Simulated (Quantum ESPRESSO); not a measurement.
# Monolayer T-PtSe2: surface electronic structure, part 2 of 6

Aim: the bands that angle-resolved photoemission would see on monolayer T-PtSe2, and the vacuum level. Spin–orbit coupling is left out of the bands unless a step names it.

Quantum ESPRESSO 7.5; DFT, PBEsol, plane waves, ultrasoft GBRV pseudopotentials, scalar-relativistic.

So far. Step 2 (The crystal that the slab is cut from: self-consistent …): The run ends at a pressure of 1.69 GPa, with forces up to 0.30 eV/Å.

The database entry behind the starting cell has ideal inner coordinates that were not refined, so it need not match the best structure at ambient conditions.

## 3. The crystal that the slab is cut from: levels for the DOS

The levels for the density of states are solved on the fixed potential, without another SCF cycle.

File nscf.in:

```
&control
  calculation = 'nscf'
  prefix = 'pes'
  outdir = './tmp'
  pseudo_dir = './pp'
  verbosity = 'high'
/
&system
  ibrav = 0
  nat = 3
  ntyp = 2
  ecutwfc = 40.0
  ecutrho = 200.0
  occupations = 'smearing'
  nbnd = 26
  smearing = 'fd'
  degauss = 0.00147
/
&electrons
  conv_thr = 1.8e-08
  mixing_beta = 0.5
  electron_maxstep = 120
  diago_full_acc = .true.
/
ATOMIC_SPECIES
Pt 195.0840 pt_pbesol_v1.4.uspp.F.UPF
Se 78.9710 se_pbesol_v1.uspp.F.UPF
CELL_PARAMETERS angstrom
 3.724000000 0.000000000 0.000000000
 -1.862000000 3.225078604 0.000000000
 0.000000000 0.000000000 5.062000000
ATOMIC_POSITIONS crystal
Pt 0.000000000 0.000000000 0.000000000
Se 0.666666667 0.333333333 0.750000000
Se 0.333333333 0.666666667 0.250000000
K_POINTS automatic
12 12 8 0 0 0
```

Command:

```sh
OMP_NUM_THREADS=1 mpirun -n 4 pw.x -nk 4 -in nscf.in > nscf.out
```

The program printed:

```text
[banner, memory and clock lines left out]
Program PWSCF v.7.5 starts

          URL

     Atomic positions and unit cell read from directory:
     ./tmp/pes.save/

     Message from routine setup:
     using ibrav=0 with symmetry is DISCOURAGED, use correct ibrav instead

     G-vector sticks info

     bravais-lattice index     =            0
     lattice parameter (alat)  =       7.0373  a.u.
     unit-cell volume          =     410.2690 (a.u.)^3
     number of atoms/cell      =            3
     number of atomic types    =            2
     number of electrons       =        28.00
     number of Kohn-Sham states=           26
     kinetic-energy cutoff     =      40.0000  Ry
     charge density cutoff     =     200.0000  Ry
     Exchange-correlation= SLA  PW   PSX  PSC
                           (   1   4  10   8   0   0   0)

     celldm(1)=   7.037340  celldm(2)=   0.000000  celldm(3)=   0.000000
     celldm(4)=   0.000000  celldm(5)=   0.000000  celldm(6)=   0.000000

     crystal axes: (cart. coord. in units of alat)
               a(1) = (   1.000000   0.000000   0.000000 )
               a(2) = (  -0.500000   0.866025   0.000000 )
               a(3) = (   0.000000   0.000000   1.359291 )

     reciprocal axes: (cart. coord. in units 2 pi/alat)
               b(1) = (  1.000000  0.577350 -0.000000 )
               b(2) = (  0.000000  1.154701  0.000000 )
               b(3) = (  0.000000 -0.000000  0.735678 )

     PseudoPot. # 1 for Pt read from file:
     ./pp/pt_pbesol_v1.4.uspp.F.UPF
     Pseudo is Ultrasoft + core correction, Zval = 16.0
     Generated by new atomic code, or converted to UPF format
     Using radial grid of  985 points,  6 beta functions with:
                l(1) =   0
                l(2) =   0
                l(3) =   1
                l(4) =   1
                l(5) =   2
                l(6) =   2
     Q(r) pseudized with  8 coefficients,  rinner =    1.300   1.300   1.300
                                                       1.300   1.300

     PseudoPot. # 2 for Se read from file:
     ./pp/se_pbesol_v1.uspp.F.UPF
     Pseudo is Ultrasoft + core correction, Zval =  6.0
     Generated by new atomic code, or converted to UPF format
     Using radial grid of  877 points,  6 beta functions with:
                l(1) =   0
                l(2) =   0
                l(3) =   1
                l(4) =   1
                l(5) =   2
                l(6) =   2
     Q(r) pseudized with  8 coefficients,  rinner =    1.300   1.300   1.300
                                                       1.300   1.300

     atomic species   valence    mass     pseudopotential
     Pt               16.00   195.08400     Pt( 1.00)
     Se                6.00    78.97100     Se( 1.00)

     12 Sym. Ops., with inversion, found

                                    s                        frac. trans.

      isym =  1     identity

 cryst.   s( 1) = (     1          0          0      )
                  (     0          1          0      )
                  (     0          0          1      )

 cart.    s( 1) = (  1.0000000 -0.0000000  0.0000000 )
                  (  0.0000000  1.0000000  0.0000000 )
                  (  0.0000000  0.0000000  1.0000000 )

      isym =  2     180 deg rotation - cart. axis [1,0,0]

 cryst.   s( 2) = (     1          0          0      )
                  (    -1         -1          0      )
                  (     0          0         -1      )

 cart.    s( 2) = (  1.0000000 -0.0000000  0.0000000 )
                  (  0.0000000 -1.0000000  0.0000000 )
                  (  0.0000000  0.0000000 -1.0000000 )

      isym =  3     120 deg rotation - cryst. axis [0,0,1]

 cryst.   s( 3) = (     0          1          0      )
                  (    -1         -1          0      )
                  (     0          0          1      )

 cart.    s( 3) = ( -0.5000000 -0.8660254  0.0000000 )
                  (  0.8660254 -0.5000000  0.0000000 )
                  (  0.0000000  0.0000000  1.0000000 )

      isym =  4     120 deg rotation - cryst. axis [0,0,-1]

 cryst.   s( 4) = (    -1         -1          0      )
                  (     1          0          0      )
                  (     0          0          1      )

 cart.    s( 4) = ( -0.5000000  0.8660254  0.0000000 )
                  ( -0.8660254 -0.5000000  0.0000000 )
                  (  0.0000000  0.0000000  1.0000000 )

      isym =  5     180 deg rotation - cryst. axis [0,1,0]

 cryst.   s( 5) = (    -1         -1          0      )
[...]
cart.    s( 5) = ( -0.5000000 -0.8660254  0.0000000 )
[...]
isym =  6     180 deg rotation - cryst. axis [1,1,0]

 cryst.   s( 6) = (     0          1          0      )
[...]
cart.    s( 6) = ( -0.5000000  0.8660254  0.0000000 )
[...]
isym =  7     inversion

 cryst.   s( 7) = (    -1          0          0      )
[...]
cart.    s( 7) = ( -1.0000000  0.0000000  0.0000000 )
[...]
isym =  8     inv. 180 deg rotation - cart. axis [1,0,0]

 cryst.   s( 8) = (    -1          0          0      )
[...]
cart.    s( 8) = ( -1.0000000  0.0000000  0.0000000 )
[...]
isym =  9     inv. 120 deg rotation - cryst. axis [0,0,1]

 cryst.   s( 9) = (     0         -1          0      )
[...]
cart.    s( 9) = (  0.5000000  0.8660254  0.0000000 )
[...]
isym = 10     inv. 120 deg rotation - cryst. axis [0,0,-1]

 cryst.   s(10) = (     1          1          0      )
[...]
cart.    s(10) = (  0.5000000 -0.8660254  0.0000000 )
[...]
isym = 11     inv. 180 deg rotation - cryst. axis [0,1,0]

 cryst.   s(11) = (     1          1          0      )
                  (     0         -1          0      )
                  (     0          0          1      )

 cart.    s(11) = (  0.5000000  0.8660254  0.0000000 )
                  (  0.8660254 -0.5000000  0.0000000 )
                  (  0.0000000  0.0000000  1.0000000 )

      isym = 12     inv. 180 deg rotation - cryst. axis [1,1,0]

 cryst.   s(12) = (     0         -1          0      )
                  (    -1          0          0      )
                  (     0          0          1      )

 cart.    s(12) = (  0.5000000 -0.8660254  0.0000000 )
                  ( -0.8660254 -0.5000000  0.0000000 )
                  (  0.0000000  0.0000000  1.0000000 )

   Cartesian axes

     site n.     atom                  positions (alat units)
         1        Pt     tau(   1) = (   0.0000000   0.0000000   0.0000000  )
[...]
23.6982  23.8787

     occupation numbers
[...]
0.0000   0.0000

          k = 0.0000 0.0962 0.0920 (  1736 PWs)   bands (ev):

[...]
23.7691  23.9027

     occupation numbers
[...]
0.0000   0.0000

          k = 0.0000 0.0962 0.1839 (  1740 PWs)   bands (ev):

[...]
occupation numbers
[...]
k = 0.0000 0.0962 0.2759 (  1748 PWs)   bands (ev):

[...]
occupation numbers
[...]
k = 0.0000 0.0962-0.3678 (  1740 PWs)   bands (ev):

[...]
occupation numbers
[...]
k = 0.0000 0.1925 0.0000 (  1748 PWs)   bands (ev):

[...]
occupation numbers
[...]
k = 0.0000 0.1925 0.0920 (  1746 PWs)   bands (ev):

[...]
occupation numbers
[...]
k = 0.0000 0.1925 0.1839 (  1741 PWs)   bands (ev):

[...]
occupation numbers
[...]
k = 0.0000 0.1925 0.2759 (  1748 PWs)   bands (ev):

[...]
occupation numbers
[...]
k = 0.0000 0.1925-0.3678 (  1750 PWs)   bands (ev):

[...]
occupation numbers
[...]
k = 0.0000 0.2887 0.0000 (  1746 PWs)   bands (ev):

[...]
occupation numbers
[...]
k = 0.0000 0.2887 0.0920 (  1744 PWs)   bands (ev):

[...]
k = 0.0000 0.2887 0.1839 (  1750 PWs)   bands (ev):

[...]
k = 0.0000 0.2887 0.2759 (  1753 PWs)   bands (ev):

[...]
k = 0.0000 0.2887-0.3678 (  1746 PWs)   bands (ev):

[...]
k = 0.0000 0.3849-0.3678 (  1756 PWs)   bands (ev):

[...]
k = 0.0000 0.4811-0.3678 (  1752 PWs)   bands (ev):

[...]
k = 0.0000-0.5774 0.0000 (  1756 PWs)   bands (ev):

[...]
k = 0.0000-0.5774 0.0920 (  1762 PWs)   bands (ev):

[...]
k = 0.0000-0.5774 0.1839 (  1758 PWs)   bands (ev):

[...]
k = 0.0000-0.5774 0.2759 (  1752 PWs)   bands (ev):

[...]
k = 0.0000-0.5774-0.3678 (  1752 PWs)   bands (ev):

[...]
k = 0.0833 0.1443-0.3678 (  1748 PWs)   bands (ev):

[...]
k = 0.0833 0.2406-0.3678 (  1756 PWs)   bands (ev):

[...]
k = 0.0833 0.3368-0.3678 (  1752 PWs)   bands (ev):

[...]
k = 0.0833 0.4330-0.3678 (  1752 PWs)   bands (ev):

[...]
k = 0.0833 0.5292-0.3678 (  1756 PWs)   bands (ev):

[...]
k = 0.1667 0.2887-0.3678 (  1752 PWs)   bands (ev):

[...]
k = 0.1667 0.3849-0.3678 (  1760 PWs)   bands (ev):

[...]
k = 0.1667 0.4811-0.3678 (  1748 PWs)   bands (ev):

[...]
k = 0.1667 0.5774-0.3678 (  1748 PWs)   bands (ev):

[...]
k = 0.2500 0.4330-0.3678 (  1750 PWs)   bands (ev):

[...]
k = 0.2500 0.5292 0.0000 (  1772 PWs)   bands (ev):

[...]
k = 0.2500 0.5292 0.0920 (  1770 PWs)   bands (ev):

[...]
k = 0.2500 0.5292 0.1839 (  1764 PWs)   bands (ev):

[...]
k = 0.2500 0.5292 0.2759 (  1747 PWs)   bands (ev):

[...]
k = 0.3333 0.5774 0.0000 (  1773 PWs)   bands (ev):

[...]
k = 0.3333 0.5774 0.0920 (  1770 PWs)   bands (ev):

[...]
k = 0.3333 0.5774 0.1839 (  1761 PWs)   bands (ev):

[...]
k = 0.3333 0.5774 0.2759 (  1743 PWs)   bands (ev):

[...]
k = 0.0000 0.2887-0.1839 (  1750 PWs)   bands (ev):

[...]
k = 0.0000 0.2887-0.2759 (  1753 PWs)   bands (ev):

[...]
k = 0.0000 0.3849-0.0920 (  1756 PWs)   bands (ev):

[...]
k = 0.0000 0.3849-0.1839 (  1743 PWs)   bands (ev):

[...]
k = 0.0000 0.3849-0.2759 (  1755 PWs)   bands (ev):

[...]
k = 0.0000 0.4811-0.0920 (  1754 PWs)   bands (ev):

[...]
k = 0.0000 0.4811-0.1839 (  1752 PWs)   bands (ev):

[...]
k = 0.0000 0.4811-0.2759 (  1744 PWs)   bands (ev):

[...]
k =-0.0833 0.2406-0.0920 (  1745 PWs)   bands (ev):

[...]
k =-0.0833 0.2406-0.1839 (  1745 PWs)   bands (ev):

[...]
k =-0.0833 0.2406-0.2759 (  1746 PWs)   bands (ev):

[...]
k =-0.0833 0.3368-0.0920 (  1753 PWs)   bands (ev):

[...]
k =-0.0833 0.3368-0.1839 (  1752 PWs)   bands (ev):

[...]
k =-0.0833 0.3368-0.2759 (  1749 PWs)   bands (ev):

[...]
k =-0.0833 0.4330-0.0920 (  1754 PWs)   bands (ev):

[...]
k =-0.0833 0.4330-0.1839 (  1754 PWs)   bands (ev):

[...]
k =-0.0833 0.4330-0.2759 (  1753 PWs)   bands (ev):

[...]
k =-0.0833 0.5292-0.0920 (  1760 PWs)   bands (ev):

[...]
k =-0.0833 0.5292-0.1839 (  1759 PWs)   bands (ev):

[...]
k =-0.0833 0.5292-0.2759 (  1751 PWs)   bands (ev):

[...]
k =-0.1667 0.3849-0.0920 (  1754 PWs)   bands (ev):

[...]
k =-0.1667 0.3849-0.1839 (  1755 PWs)   bands (ev):

[...]
occupation numbers
[...]
k =-0.1667 0.3849-0.2759 (  1759 PWs)   bands (ev):

[...]
occupation numbers
[...]
k =-0.1667 0.4811-0.0920 (  1757 PWs)   bands (ev):

[...]
occupation numbers
[...]
k =-0.1667 0.4811-0.1839 (  1759 PWs)   bands (ev):

[...]
occupation numbers
[...]
k =-0.1667 0.4811-0.2759 (  1757 PWs)   bands (ev):

[...]
24.9184  25.9058

     occupation numbers
[...]
0.0000   0.0000

          k =-0.2500 0.5292-0.0920 (  1770 PWs)   bands (ev):

[...]
25.4666  26.5324

     occupation numbers
[...]
0.0000   0.0000

          k =-0.2500 0.5292-0.1839 (  1764 PWs)   bands (ev):

[...]
25.0347  25.6716

     occupation numbers
[...]
1.0000   1.0000   1.0000   1.0000   1.0000   1.0000   0.0000   0.0000
     0.0000   0.0000   0.0000   0.0000   0.0000   0.0000   0.0000   0.0000
     0.0000   0.0000

          k =-0.2500 0.5292-0.2759 (  1747 PWs)   bands (ev):

   -42.7919 -42.7884 -42.6936  -2.6664  -2.6017   4.1296   4.6542   5.2321
     6.1951   6.5031   7.3985   7.4800   8.5833   8.7846  12.3435  13.0580
    16.8662  17.8237  18.8569  19.1653  20.4518  21.0597  21.9796  23.3189
    24.4388  24.9987

     occupation numbers
     1.0000   1.0000   1.0000   1.0000   1.0000   1.0000   1.0000   1.0000
     1.0000   1.0000   1.0000   1.0000   1.0000   1.0000   0.0000   0.0000
     0.0000   0.0000   0.0000   0.0000   0.0000   0.0000   0.0000   0.0000
     0.0000   0.0000

     the Fermi energy is    11.0966 ev
     (compare with:    11.1276 eV, computed in scf)

     XML data file, pseudopotentials, collected wavefunctions

                                        0.00s GPU  (    2267 calls)
```

The job ended after 36 s (4 MPI ranks of Arm Neoverse V2, shared host).

Numbers from this step:

```
Fermi energy : 11.10 eV
```

(Continued in part 3 of 6.)

[Logs are printed without paths, hosts, clocks, repeated set-up lines and the standing remarks that a program may print on its own settings, such as how far it seeks lower states.]

[Hosts, paths, dates, database ids (printed as entryN), source tags and the programs' standing remarks are cut or masked in the printed files.]

[Maps of the electrostatic potential energy from the unnamed code leave out the sawtooth potential of an applied field or a dipole correction, so their vacuum need not be flat; work functions include it.]
